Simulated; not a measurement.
# MoS2 (model structure) sheet: optical absorption, part 2 of 2

Aim: how much light one layer of MoS2 (model structure) absorbs, and at which energies. The structure is a model built here, which may or may not match a known phase.

DFT, PBE, plane-wave PAW, default files, scalar-relativistic, independent-particle optical response without local fields.

So far. Step 3 (Ground state and bands): There is a gap, 1.65 eV on the path, so no carriers' term is needed.

## (4) Spectrum

The spectrum is a sum over vertical transitions between filled and empty bands at the fixed density, so many empty bands are needed.

This step: DFT, PBE, plane-wave PAW, default files, scalar-relativistic, independent-particle optical response without local fields.

input.yaml reads:

```yaml
crystal:
  lattice:
    - [3.1846816008, 2.9e-09, 0.0]
    - [-1.5923408029, 2.7580151678, 0.0]
    - [0.0, 0.0, 18.13]
  atoms:
    - { symbol: Mo, position: [0.0, 0.0, 0.5] }
    - { symbol: S, position: [0.3333333333, 0.6666666667, 0.4138133709] }
    - { symbol: S, position: [0.3333333333, 0.6666666667, 0.5861866291] }
kpoints:
  mp_grid: { grid: [10, 10, 1] }
scf:
  occupations: { method: fixed }
hamiltonian:
  xc: pbe
  pseudopotentials: { kind: paw }
output:
  optics:
    e_range: [0, 20]
    de: 0.05
    sigma: 0.1
    nscf_kmesh: { grid: [18, 18, 1] }
    bands: { spectra_wanted_up_to: 20 }
```

The run is started by

```sh
$ dft run input.yaml --threads 4 --pin off --max-ram 8192MiB --backend cpu --events-out ev --progress --plain --runs-dir out
```

Numbers of over 12 decimals in the logs are rounded to 6 here.

The log of the run:

```text
[...]
Crystal: 3 atoms, lattice volume = 159.243 Å³
Basis set: ecut = 420 eV, 3121 PW (Γ)
Bands: 17, of which v1, the nominal top of the filled ones, is band 13 counted from 1 (12 counted from 0)
Symmetry: 12 space group operations
[...]
k-points: 14 of 100 (time reversal used)
[...]
SCF iter   1: F=—  HF=-6762.807994 eV  |F-HF|=—  |Δ(HF+E_count)|=         —  Δρ=3.15e-3  dr2=4.89e-3  ethr=1.77e-3  ⟨swp⟩=5.9  Hψ=1246  notcnv=0  defer=24
[...]
SCF iter   9: F=-6762.816222 eV  HF=-6762.816222 eV  |F-HF|=2.18e-11  |Δ(HF+E_count)|=   1.27e-9  Δρ=6.65e-8  dr2=3.83e-12  ethr=1.00e-12  ⟨swp⟩=6.1  Hψ=1358  notcnv=0
SCF 1 converged in 9 iterations: F = -6762.816222 eV  dr2 = 3.83e-12
[...]
output.optics: what the bands over the 67 summed would add to eps1, eps2 and the energy-loss function is held between a lower and an upper bound (7 Lanczos steps). eps1, eps2 and their loss function (loss_summed_bands) are given on every row as the summed bands alone make them. Along an axis, on a row where the two bounds hold the loss function to about 1 % of the greater of itself and 0.5 % of |1/eps|, its cell (loss_completed) is given, with the completed eps1 and eps2 that it is formed of (a cell that is left empty reads nan in the table and null in the record). The two bounds hold it so along every axis on all 401 rows up to 20.000 eV. [rest of the remark cut]
SCF converged after 9 iterations
Free energy (F): -6762.816222 eV
[...]
Internal energy: -6762.816222 eV  (E = F + TS)
E sigma→0 (E₀):  -6762.816222 eV
Fermi energy:    -0.496572 eV
[...]
--- Band table (eV; the first three rows and the last of 14) ---
  k-point 0: bands = [... 9 lower, -2.2620, -2.0021, -2.0021, -0.4966, 2.2567, 2.2567, 2.5047, 2.5047]
  k-point 1: bands = [... 9 lower, -2.8812, -2.2293, -1.6140, -0.5766, 2.0888, 2.1353, 2.3434, 2.5062]
  k-point 2: bands = [... 9 lower, -2.7213, -2.5439, -1.6431, -0.9444, 1.7041, 2.0058, 2.1591, 3.0234]
  k-point 13: bands = [... 9 lower, -3.9545, -3.4553, -2.5216, -0.6329, 1.2966, 2.5956, 2.8873, 4.2804]
```

Wall time 31 s (4 threads of Arm Neoverse V1, shared host); peak memory 1 GiB.

Numbers from this step:

```
static polarisability along x                         : 7.335 Å
onset (0.5 % absorbance, or the direct gap if higher) : 1.675 eV
strongest absorbance peak                             : 2.850 eV
peak absorbance                                       : 29.42 %
least direct gap on the mesh                          : 1.675 eV
bands summed                                          : 67
spectra valid up to                                   : 27.02 eV
program's estimate of the k-sum error in Im epsilon   : 0.07 %
electrons in the f-sum                                : 20.55
```

The absorbance of the free sheet, E ∥ x or y has structure finer than the step of the table below, so its rows give means over 0.5 eV, whole bins alone (the curve runs from 0 to 20 eV). Peaks (eV: height): 2.85: 29.4, 4.35: 18.8, 6.25: 16.3, 7.70: 9.86, 10.75: 18.6, 12.15: 14.5.

Absorbance of the free sheet, E ∥ x or y against photon energy; means over each step:

```csv
photon energy (eV),"absorbance of the free sheet, E ∥ x or y (%)"
1.0,0
1.5,0.740
2.0,4.58
2.5,13.0
3.0,19.9
3.5,14.9
4.0,15.0
4.5,16.7
5.0,15.5
5.5,12.6
6.0,14.8
6.5,11.2
7.0,8.80
7.5,9.03
8.0,4.75
8.5,4.38
9.0,8.15
9.5,9.25
10.0,11.7
10.5,17.1
11.0,16.1
11.5,12.4
12.0,12.9
12.5,10.9
13.0,10.2
13.5,9.71
14.0,8.98
14.5,7.80
15.0,7.78
15.5,6.49
16.0,5.67
16.5,4.54
17.0,3.73
17.5,3.76
18.0,3.17
18.5,2.59
19.0,1.88
19.5,1.66
```

The Im polarisability per area, E ∥ x or y has structure finer than the step of the table below, so its rows give means over 1 eV, whole bins alone (the curve runs from 0 to 20 eV). Peaks (eV: height): 2.9: 24.1, 3.5: 8.97.

The Im polarisability per area, E ∥ x or y by photon energy; means over each step:

```csv
photon energy (eV),"Im polarisability per area, E ∥ x or y (Å)"
1,9.2e-4
2,3.39
3,12.8
4,7.64
5,5.46
6,4.32
7,2.20
8,1.22
9,1.42
10,2.24
11,2.71
12,1.83
13,1.38
14,1.10
15,0.840
16,0.590
17,0.371
18,0.291
19,0.169
```

The Re polarisability per area, E ∥ x or y by photon energy:

photon energy (eV), Re polarisability per area, E ∥ x or y (Å) and a bar from the least value:
```
      0.0        7.3 #################
      0.5        7.5 #################
      1.0        8.2 ##################
      1.5       10.5 ####################
      2.0       10.5 ####################
      2.5       18.6 ##############################
      3.0       -6.6 
      3.5        2.2 ##########
      4.0        0.7 #########
      4.5       -1.6 ######
      5.0       -0.8 #######
      5.5       -1.1 #######
      6.0       -1.5 ######
      6.5       -3.0 ####
      7.0       -2.1 #####
      7.5       -1.5 ######
      8.0       -1.2 ######
      8.5       -0.3 ########
      9.0        0.1 ########
      9.5        0.1 ########
     10.0        0.9 #########
     10.5       -0.2 ########
     11.0       -1.3 ######
     11.5       -1.5 ######
     12.0       -0.9 #######
     12.5       -1.5 ######
     13.0       -1.2 ######
     13.5       -1.3 ######
     14.0       -1.5 ######
     14.5       -1.3 ######
     15.0       -1.1 #######
     15.5       -1.2 ######
     16.0       -1.2 ######
     16.5       -1.1 #######
     17.0       -1.0 #######
     17.5       -0.9 #######
     18.0       -0.9 #######
     18.5       -0.8 #######
     19.0       -0.8 #######
     19.5       -0.7 #######
     20.0       -0.6 #######
```

## (5) Static response with local fields

Perturbation theory gives the static response with local fields and the functional's kernel, and it needs no empty bands.

This step: DFT, PBE, plane-wave PAW, default files, scalar-relativistic, static field response by perturbation theory with local fields.

input.yaml, the sections that differ from step 4:

```yaml
crystal:
  lattice:
    - [3.1846816008, 2.9e-09, 0.0]
    - [-1.5923408029, 2.7580151678, 0.0]
    - [0.0, 0.0, 18.13]
  atoms:
    - { symbol: Mo, position: [0.0, 0.0, 0.5] }
    - { symbol: S, position: [0.3333333333, 0.6666666667, 0.4138133709] }
    - { symbol: S, position: [0.3333333333, 0.6666666667, 0.5861866291] }
  periodic: [true, true, false]
dielectric: {}
# kpoints, scf, hamiltonian: as in step 4
# output: removed
```

The log of the run:

```text
[...]
Warning: crystal.symmetry: narrowed to the stabiliser of the run's FFT grids — unitary ops 12 → 6. A dielectric: run reduces its k-points by its symmetry operations and, unless it solves one direction alone, fills in the field directions that it does not solve by them, which is exact only for operations that map its FFT grids onto themselves: under any other, a row that it fills in would bear another direction's share of the grids' error, or an atom's Born charges a like atom's. Excluded: 6 operations. The run can therefore solve more perturbations, solve them on more k-points, or both, and cost more. [rest of the remark cut]
[...]
Crystal: 3 atoms, lattice volume = 263.943 Å³
Basis set: ecut = 420 eV, 5237 PW (Γ), exchange–correlation on 48×48×432 points (8 copies of the dense FFT grid, shifted against one another)
Bands: 17, of which v1, the nominal top of the filled ones, is band 13 counted from 1 (12 counted from 0)
Symmetry: 12 space group operations
k-points: 31 of 100 (irreducible under 2 space group operations, time reversal used)
[...]
SCF iter   1: F=—  HF=-6762.806318 eV  |F-HF|=—  |Δ(HF+E_count)|=         —  Δρ=2.42e-3  dr2=4.72e-3  ethr=1.77e-3  ⟨swp⟩=7.8  Hψ=3618  notcnv=0  defer=58
[...]
SCF iter  10: F=-6762.816056 eV  HF=-6762.816056 eV  |F-HF|=1.78e-10  |Δ(HF+E_count)|=  6.31e-10  Δρ=4.39e-8  dr2=2.14e-12  ethr=1.00e-12  ⟨swp⟩=10.8  Hψ=3039  notcnv=0
SCF 1 converged in 10 iterations: F = -6762.816056 eV  dr2 = 2.14e-12
[...]
DFPT response loops at Γ: preconditioner auto → none (the input reference at scf.mixing.eps_inf says where Resta's filter doesn't serve); β = 0.50; Broyden in place of MSR1
── the response to a field inside a basis, on 12×12×1 k-points: an SCF that follows is theirs, and a resumed run solves both again ──
Bands: 14, of which v1, the nominal top of the filled ones, is band 13 counted from 1 (12 counted from 0)
k-points: 42
[...]
Eigensolver: Dense (42 Hₖ)
SCF iter   1: F=—  HF=-6762.809626 eV  |F-HF|=—  |Δ(HF+E_count)|=         —  Δρ=9.51e-5  dr2=4.41e-6  ethr=1.00e-1
[...]
SCF iter   4: F=-6762.809630 eV  HF=-6762.809630 eV  |F-HF|=1.79e-10  |Δ(HF+E_count)|=   1.44e-6  Δρ=3.35e-6  dr2=1.41e-8  ethr=4.62e-9
SCF 1 converged in 4 iterations: F = -6762.809630 eV  dr2 = 1.41e-8
[...]
SCF converged after 10 iterations
Free energy (F): -6762.816056 eV
[...]
Internal energy: -6762.816056 eV  (E = F + TS)
E sigma→0 (E₀):  -6762.816056 eV
Fermi energy:    -5.940199 eV
[...]
--- Band table (eV; the first three rows and the last of 31) ---
  k-point 0: bands = [... 9 lower, -7.7057, -7.4457, -7.4457, -5.9402, -3.1869, -3.1869, -2.9389, -2.9389]
  k-point 1: bands = [... 9 lower, -8.3249, -7.6729, -7.0576, -6.0202, -3.3548, -3.3084, -3.1002, -2.9374]
  k-point 2: bands = [... 9 lower, -8.1649, -7.9875, -7.0867, -6.3880, -3.7395, -3.4378, -3.2845, -2.4202]
  k-point 30: bands = [... 9 lower, -9.1468, -8.5998, -7.5949, -6.4521, -3.7603, -3.1459, -2.7533, -1.4282]
--- Dielectric response (ions clamped): 3 representative field directions + reference, inside a basis on a mesh of 144 k-points (Σ response iterations 15) ---
  ε∞ (high-frequency dielectric tensor):
        3.899357    -0.000000     0.000000
       -0.000000     3.899357     0.000000
        0.000000     0.000000     1.169405
  α∞ (the layer's polarisability for a field applied outside it; Å, Gaussian; ε∞ is over the cell's 30.050 Å):
        6.933300    -0.000000     0.000000
       -0.000000     6.933300     0.000000
        0.000000     0.000000     0.405102
  Born effective charges Z* (e; rows j = field, columns β = displacement):
    site 0:
        -0.99757   -0.00000    0.00000
         0.00000   -0.99757    0.00000
        -0.00000    0.00000   -0.07043
    site 1:
         0.49878    0.00000    0.00000
        -0.00000    0.49878    0.00000
         0.00000    0.00000    0.03522
    site 2:
         0.49878    0.00000   -0.00000
        -0.00000    0.49878   -0.00000
        -0.00000   -0.00000    0.03522
  Z* charge neutrality: 9.875e-4 e pre-enforcement
  solved inside a basis spanned on kpoints, on 12×12×1 k-points transformed towards the longest dipole: ε∞ is read to err by 1.2e-2, Z* by 1.5e-2 e (field_mesh: kpoints solves on kpoints); Z* is corrected for what the basis lacks
```

Wall time 34 s (4 threads); peak memory 1 GiB; 2.1 min of CPU time.

Read-outs, printed or worked out from the files:

| Quantity | Value |
| --- | --- |
| static polarisability along x | 6.933 Å |

Polarisability per area with local fields (Å):

```
6.93 0.00 0.00
0.00 6.93 0.00
0.00 0.00 0.41
```

Diagonal elements. Born, by row:

```csv
atom,Z*xx (e),Z*yy (e),Z*zz (e)
Mo1,-0.998,-0.998,-0.07
S2,0.499,0.499,0.035
S3,0.499,0.499,0.035
```

The principal values of the polarisability per area with local fields are 0.41, 6.93 and 6.93 Å.

## (6) What came out

| Quantity | Value |
| --- | --- |
| gap on the path | 1.65 eV |
| least direct gap on the path | 1.68 eV |
| static polarisability along x | 7.33 Å |
| onset (0.5 % absorbance, or the direct gap if higher) | 1.68 eV |
| strongest absorbance peak | 2.85 eV |
| peak absorbance | 29.4 % |
| static polarisability along x (static response with local fields) | 6.93 Å |

**Reading.** At this level (PBE, independent particles) the MoS2 sheet has a static in-plane polarisability of 7.33 Å (6.93 Å with local fields) and absorbs 5.0 % of green light at normal incidence. The gap on the path, 1.65 eV, is indirect by a hair: the least direct gap lies 20 meV higher. Lines 0.1 eV wide carry a tail of absorption under the direct gap, past the threshold already at 1.58 eV. In the base run the highest peak of the absorbance is 29.4 % of normally incident light, at 2.85 eV (E ∥ x, up to 20 eV). With local fields and the functional's kernel the static response is 6.93 against 7.33 for independent particles (-5 %). In the base spectrum excitons and phonon-assisted transitions are missing, and so are local fields; PBE gaps are as a rule too small, which pulls the onset down and the polarisability up. In the base run ε includes the program's bounded estimate of what the bands above those summed add. In the base run the cell is 18.1 Å high, and the in-plane polarisability is (ε − 1) times that height over 4π; a run in another cell uses its own height.

[Logs are printed without paths, hosts, clocks, repeated set-up lines and the standing remarks that a program may print on its own settings, such as how far it seeks lower states.]

[Hosts, paths, dates, database ids (printed as entryN), source tags and the programs' standing remarks are cut or masked in the printed files.]
